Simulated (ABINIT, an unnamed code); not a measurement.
# Quasiparticle gap of BiTeI (P3m1) in ABINIT, part 3 of 3

How does a plane-wave GW calculation on BiTeI (P3m1) run from the first input to the gap?

ABINIT 10.8.3; LDA and many-body steps on it, plane waves. Known limits of the many-body steps: not at the basis limit; exchange with frozen shells missing; no spin-orbit coupling; coarse k mesh.

So far. Step 3 (Bands along the symmetry lines): The gap is 1.080 eV, −0.038 eV from the run before at this level. Step 4 (Empty states on the mesh, 3×3×2 mesh, 190 bands): On this mesh the gap is 1.118 eV.

### 5. Screening, 3×3×2 mesh, 174 bands, screening to 119.7 eV

The RPA dielectric matrix is built and inverted for each q.

This step: RPA screening on LDA, plane waves, norm-conserving pseudopotentials.

The input, run.abi:

```
acell 3*1.0 Angstrom
rprim 
  4.339000001720 -0.000000000399 0.000000000000
  -2.169500000514 3.757684228710 0.000000000000
  0.000000000000 0.000000000000 6.854000000000
ntypat 3
znucl 83 52 53
natom 3
typat 1 2 3
xred 
  -0.000000000000 -0.000000000000 0.921045105949
  0.666666666667 0.333333333333 0.674954292903
  0.333333333333 0.666666666667 0.223300591148
pp_dirpath "pseudos"
pseudos "Bi.upf, Te.upf, I.upf"
ecut 34
ngkpt 3 3 2
nshiftk 1
shiftk 0 0 0
kptopt 1
chksymbreak 0
istwfk *1
occopt 1
irdwfk 1
optdriver 3
nband 174
ecuteps 4.4
inclvkb 2
awtr 1
symchi 1
indata_prefix "in"
outdata_prefix "out"
tmpdata_prefix "tmp"
```

Run with:

```console
$ OMP_NUM_THREADS=1 mpirun -n 8 abinit run.abi > log
```

Numbers of over 12 decimals in the logs are rounded to 6 here.

What it wrote:

```text
.Version 10.8.3 of ABINIT. v10.8.2 released Aug 2026.

 Symmetries : space group P3 m 1 (#156); Bravais hP (primitive hexag.)
[... echo of the input left out ...]
== DATASET  1 ==================================================================
-   mpi_nproc: 8, omp_nthreads: 1 (-1 if OMP is not activated)

--- !DatasetInfo
iteration_state: {dtset: 1, }
dimensions: {natom: 3, nkpt: 6, mband: 174, nsppol: 1, nspinor: 1, nspden: 1, mpw: 7173, }
cutoff_energies: {ecut:  34.0, pawecutdg:  -1.0, }
electrons: {nelect:   3.80000000E+01, charge:   0.00000000E+00, occopt:   1.00000000E+00, tsmear:   1.00000000E-02, }

 SCREENING: Calculation of the susceptibility and dielectric matrices

 Based on a program developped by R.W. Godby, V. Olevano, G. Onida, and L. Reining.
 Incorporated in ABINIT by V. Olevano, G.-M. Rignanese, and M. Torrent.
.Using double precision arithmetic ; gwpc =  8

[... cell and pseudopotentials left out ...]
--------------------------------------------------------------------------------

 ==== K-mesh for the wavefunctions ====
 Number of points in the irreducible wedge :     6
[... list of points left out ...]
 Together with  6 symmetry operations and time-reversal symmetry
 yields    18 points in the full Brillouin Zone.

 ==== Q-mesh for the screening function ====
 Number of points in the irreducible wedge :     6
[... list of points left out ...]
 Together with  6 symmetry operations and time-reversal symmetry
 yields    18 points in the full Brillouin Zone.

 setmesh: FFT mesh size selected  =    25x   25x   45
          total number of points  =        28125

 vcoul_init : cutoff-mode = AUXILIARY_FUNCTION
 q-points for optical limit:   1
     1)      0.000010    0.000020    0.000030

- screening: taking advantage of time-reversal symmetry
- Maximum band index for partially occupied states nbvw = 19
- Remaining bands to be divided among processors   nbcw = 155
- Number of bands treated by each node ~19

 Number of electrons calculated from density =   38.0000; Expected =   38.0000
 average of density, n =  0.050389
 r_s =    1.6795
 omega_plasma =   21.6532 [eV]

 calculating chi0 at frequencies [eV] :
  1    0.000000E+00    0.000000E+00
  2    0.000000E+00    2.165320E+01

--------------------------------------------------------------------------------
  q-point number  1        q = ( 0.000000, 0.000000, 0.000000) [r.l.u.]
--------------------------------------------------------------------------------
[... chi0 elements left out ...]
 For q-point:  0.000010 0.000020 0.000030
  dielectric constant =  15.6195
  dielectric constant without local fields =  18.9507

  Average fulfillment of the sum rule on Im[epsilon] for q-point    1 :     91.57  [%]
[... wings left out ...]
  q-point number  2        q = ( 0.333333, 0.000000, 0.000000) [r.l.u.]
--------------------------------------------------------------------------------
[... chi0 elements left out ...]
  Average fulfillment of the sum rule on Im[epsilon] for q-point    2 :     99.90  [%]

 [... 4 further q-points ...]
```

This step gave:

```
ε∞ with local fields, on this mesh, along the program's q direction : 15.62
the same without local fields                                       : 18.95
plasma frequency                                                    : 21.65 eV
plane waves in the screening matrix                                 : 313
```

Local fields lower ε∞ by 18 %. On a Γ-centred mesh this coarse the value itself is usually too large, while a short band sum pulls it down.

### 6. Self-energy, 3×3×2 mesh, 174 bands, screening to 119.7 eV

The self-energy is evaluated for the states that the input lists, and the levels follow from it, in one-shot runs by the linearised quasiparticle equation.

This step: G0W0 on LDA, plane waves, norm-conserving pseudopotentials.

Edit run.abi of step 5 so:

```diff
@@ -24,8 +24,17 @@
 irdwfk 1
-optdriver 3
+optdriver 4
 nband 174
+gwcalctyp 0
+ecutsigx 34
+symsigma 1
+nkptgw 2
+kptgw 
+  0.0000000000 0.0000000000 0.5000000000
+  0.0000000000 0.0000000000 0.0000000000
+bdgw 
+  17 22
+  17 22
 ecuteps 4.4
-inclvkb 2
-awtr 1
-symchi 1
+irdscr 1
+ppmodel 1
 indata_prefix "in"
```

What it wrote:

```text
.Version 10.8.3 of ABINIT. v10.8.2 released Aug 2026.

 Symmetries : space group P3 m 1 (#156); Bravais hP (primitive hexag.)
[... echo of the input left out ...]
== DATASET  1 ==================================================================
-   mpi_nproc: 8, omp_nthreads: 1 (-1 if OMP is not activated)

--- !DatasetInfo
iteration_state: {dtset: 1, }
dimensions: {natom: 3, nkpt: 6, mband: 174, nsppol: 1, nspinor: 1, nspden: 1, mpw: 7173, }
cutoff_energies: {ecut:  34.0, pawecutdg:  -1.0, }
electrons: {nelect:   3.80000000E+01, charge:   0.00000000E+00, occopt:   1.00000000E+00, tsmear:   1.00000000E-02, }

 SIGMA: Calculation of the GW corrections

 Based on a program developped by R.W. Godby, V. Olevano, G. Onida, and L. Reining.
 Incorporated in ABINIT by V. Olevano, G.-M. Rignanese, and M. Torrent.
.Using double precision arithmetic ; gwpc =  8

[... cell and pseudopotentials left out ...]
--------------------------------------------------------------------------------

 ==== K-mesh for the wavefunctions ====
 Number of points in the irreducible wedge :     6
[... list of points left out ...]
 Together with  6 symmetry operations and time-reversal symmetry
 yields    18 points in the full Brillouin Zone.

 ==== Q-mesh for screening function ====
 Number of points in the irreducible wedge :     6
[... list of points left out ...]
 Together with  6 symmetry operations and time-reversal symmetry
 yields    18 points in the full Brillouin Zone.

 vcoul_init : cutoff-mode = AUXILIARY_FUNCTION
 q-points for optical limit:   1
     1)      0.000010    0.000020    0.000030
 setmesh: FFT mesh size selected  =    40x   40x   72
          total number of points  =       115200

 Number of electrons calculated from density =   38.0000; Expected =   38.0000
 average of density, n =  0.050389
 r_s =    1.6795
 omega_plasma =   21.6532 [eV]

 === KS Band Gaps ===
  >>>> For spin  1
   Minimum direct gap =   1.1181 [eV], located at k-point      :   0.0000  0.0000  0.5000
   Fundamental gap    =   1.1181 [eV], Top of valence bands at :   0.0000  0.0000  0.5000
                                       Bottom of conduction at :   0.0000  0.0000  0.5000
 SIGMA fundamental parameters:
 PLASMON POLE MODEL  1
 number of plane-waves for SigmaX                 7173
 number of plane-waves for SigmaC and W            313
 number of plane-waves for wavefunctions          7173
 number of bands                                   174
 number of independent spin polarizations            1
 number of spinorial components                      1
 number of k-points in IBZ                           6
 number of q-points in IBZ                           6
 number of symmetry operations                       6
 number of k-points in BZ                           18
 number of q-points in BZ                           18
 number of frequencies for dSigma/dE                 9
 frequency step for dSigma/dE [eV]                0.25
 number of omega for Sigma on real axis              0
 max omega for Sigma on real axis  [eV]           0.00
 zcut for avoiding poles [eV]                     0.10

 EPSILON^-1 parameters (SCR file):
 dimension of the eps^-1 matrix on file            313
 dimension of the eps^-1 matrix used               313
 number of plane-waves for wavefunctions          7173
 number of bands                                   174
 number of q-points in IBZ                           6
 number of frequencies                               2
 number of real frequencies                          1
 number of imag frequencies                          1

 matrix elements of self-energy operator (all in [eV])

 Perturbative Calculation

--- !SelfEnergy_ee
iteration_state: {dtset: 1, }
kpoint     : [   0.000,    0.000,    0.500, ]
spin       : 1
KS_gap     :    1.118
QP_gap     :    1.571
Delta_QP_KS:    0.452
data: !SigmaeeData |
     Band     E0 <VxcDFT>   SigX SigC(E0)      Z dSigC/dE  Sig(E)    E-E0       E
       17   2.320 -11.982 -14.297   1.674   0.779  -0.284 -12.482  -0.500   1.820
       18   2.320 -11.982 -14.297   1.674   0.779  -0.284 -12.482  -0.500   1.820
       19   2.933 -12.013 -13.441   0.965   0.784  -0.275 -12.376  -0.364   2.569
       20   4.051 -10.935  -7.905  -2.918   0.795  -0.258 -10.846   0.089   4.140
       21   4.757 -11.357  -8.547  -2.781   0.790  -0.266 -11.334   0.023   4.780
       22   4.757 -11.357  -8.547  -2.781   0.790  -0.266 -11.334   0.023   4.780

--- !SelfEnergy_ee
iteration_state: {dtset: 1, }
kpoint     : [   0.000,    0.000,    0.000, ]
spin       : 1
KS_gap     :    2.321
QP_gap     :    2.951
Delta_QP_KS:    0.630
data: !SigmaeeData |
     Band     E0 <VxcDFT>   SigX SigC(E0)      Z dSigC/dE  Sig(E)    E-E0       E
       17   2.097 -11.947 -14.353   1.715   0.778  -0.286 -12.484  -0.537   1.560
       18   2.097 -11.947 -14.353   1.715   0.778  -0.286 -12.484  -0.537   1.560
       19   2.183 -11.735 -13.832   1.449   0.781  -0.280 -12.241  -0.506   1.677
       20   4.503 -10.960  -7.843  -2.960   0.789  -0.267 -10.836   0.124   4.628
       21   5.048 -11.603  -8.733  -2.840   0.787  -0.270 -11.579   0.024   5.072
       22   5.048 -11.603  -8.733  -2.840   0.787  -0.270 -11.579   0.024   5.072

== END DATASET(S) ==============================================================
================================================================================

 -outvars: echo values of variables after computation  --------
           etotal      0.0000000000E+00
            nband         174
             nkpt           6
          spgroup         156
 [... the other variables as echoed above ...]

 Calculation completed.
```

This step gave:

```
G0W0 gap on the points computed              : 1.571 eV
starting gap on the mesh                     : 1.118 eV
k of the valence top                         : 0, 0, 0.5
k of the conduction bottom                   : 0, 0, 0.5
Z at the valence top                         : 0.784
Z at the conduction bottom                   : 0.795
least direct G0W0 gap on the computed points : 1.571 eV
```

The gap on the mesh goes from 1.12 eV to 1.57 eV, a correction of +0.45 eV.

Limits: finite bands, cutoff and mesh; exchange with frozen shells missing; no spin-orbit coupling; coarse k mesh. v1 is the top filled band, c1 the lowest empty one. The levels before and after the correction (eV, zero at the valence-band top of each column):

```tsv
	conduction bottom	valence top
Kohn-Sham	1.12	0.00
G0W0	1.57	0.00
```

```tsv
	level	energy (eV)
Kohn-Sham	(0 0 0.5) v3-v2	-0.613
Kohn-Sham	(0 0 0.5) v1	0.000
Kohn-Sham	(0 0 0.5) c1	1.118
Kohn-Sham	(0 0 0.5) c2-c3	1.824
G0W0	(0 0 0.5) v3-v2	-0.749
G0W0	(0 0 0.5) v1	0.000
G0W0	(0 0 0.5) c1	1.571
G0W0	(0 0 0.5) c2-c3	2.211
```

### 8. What came out

- LDA gap: 1.08 eV, indirect (only 38 meV under the direct gap)
- G0W0 gap on the mesh: 1.57 eV
- G0W0 gap over the zone (rigid shift): 1.53 eV
- GW settings: 3×3×2 mesh, 174 bands, screening to 119.7 eV, Godby-Needs plasmon pole
- known limits: not at the basis limit; exchange with frozen shells missing; no spin-orbit coupling; coarse k mesh

G0W0 moves the gap on the mesh from 1.12 eV to 1.57 eV (+0.45 eV), with Z of 0.78 and 0.80 at the edges. The mesh misses the band edges by 0.04 eV in all; a rigid shift gives 1.53 eV for the zone. Local fields lower the RPA ε∞ on this mesh from 18.95 to 15.62; a Γ-centred mesh this coarse tends to raise both, most where the direct gap is narrow, while a short band sum lowers them. Only 2 of the mesh's irreducible points were corrected, so a valley elsewhere could overtake. The dearest step here is «empty states on the mesh». Against experiment, by G0W0@LDA: the gap of 1.53 eV lies +1.15 eV from the measured 0.38 eV (kind not stated, quoted 2013). The calculation has static nuclei and no excitons; a measured gap holds zero-point and thermal motion, which mostly lowers it. A miss this large is more than these effects usually give: tightly bound excitons can cover part of it, absorption edges can read low, one-shot GW can overshoot, and the runs shown don't tell these apart. Bands and cutoff are finite, so the gap is not at the basis limit. The miss can reach some tenths of an eV and take either sign; the mesh is an error of its own. In the G0W0 run levels were corrected at 2 k points alone, so a gap called «on the mesh» is the least over those, and an edge elsewhere would be missed. The 3×3×2 mesh is coarse for this cell, which bears on the long-range parts of exchange and screening. Where an edge is built on 6p states of lead, bismuth or thallium, scalar-relativistic gaps usually stand too wide, by a few tenths to over one eV. The norm-conserving file of at least one element keeps a d shell over frozen s and p shells of the same row. Exchange with those shells is missing from the self-energy, an error of 0.3 to 0.9 eV in cases checked, whose sign depends on which edge lies on those atoms. The many-body steps are scalar-relativistic: spin-orbit coupling is not in them.

[Paths, hosts, dates, memory and timing lines, banners, echoed tables and standing remarks are left out of the program output.]

[Logs are printed without paths, hosts, clocks, repeated set-up lines and the standing remarks that a program may print on its own settings, such as how far it seeks lower states.]

[Runs of the session that timed out or met a known fault of the program may be left out.]

[Hosts, paths, dates, database ids (printed as entryN), source tags and the programs' standing remarks are cut or masked in the printed files.]

[G0W0 gaps are taken among the corrected bands and points alone; a level outside them can change the order at an edge.]

[Where the unnamed code stands beside ABINIT at settings called matched, ABINIT's density can come from a denser mesh and the files from another edition; pairs whose starting gaps differed by over 0.03 eV were left out, so agreement reads better than it is.]
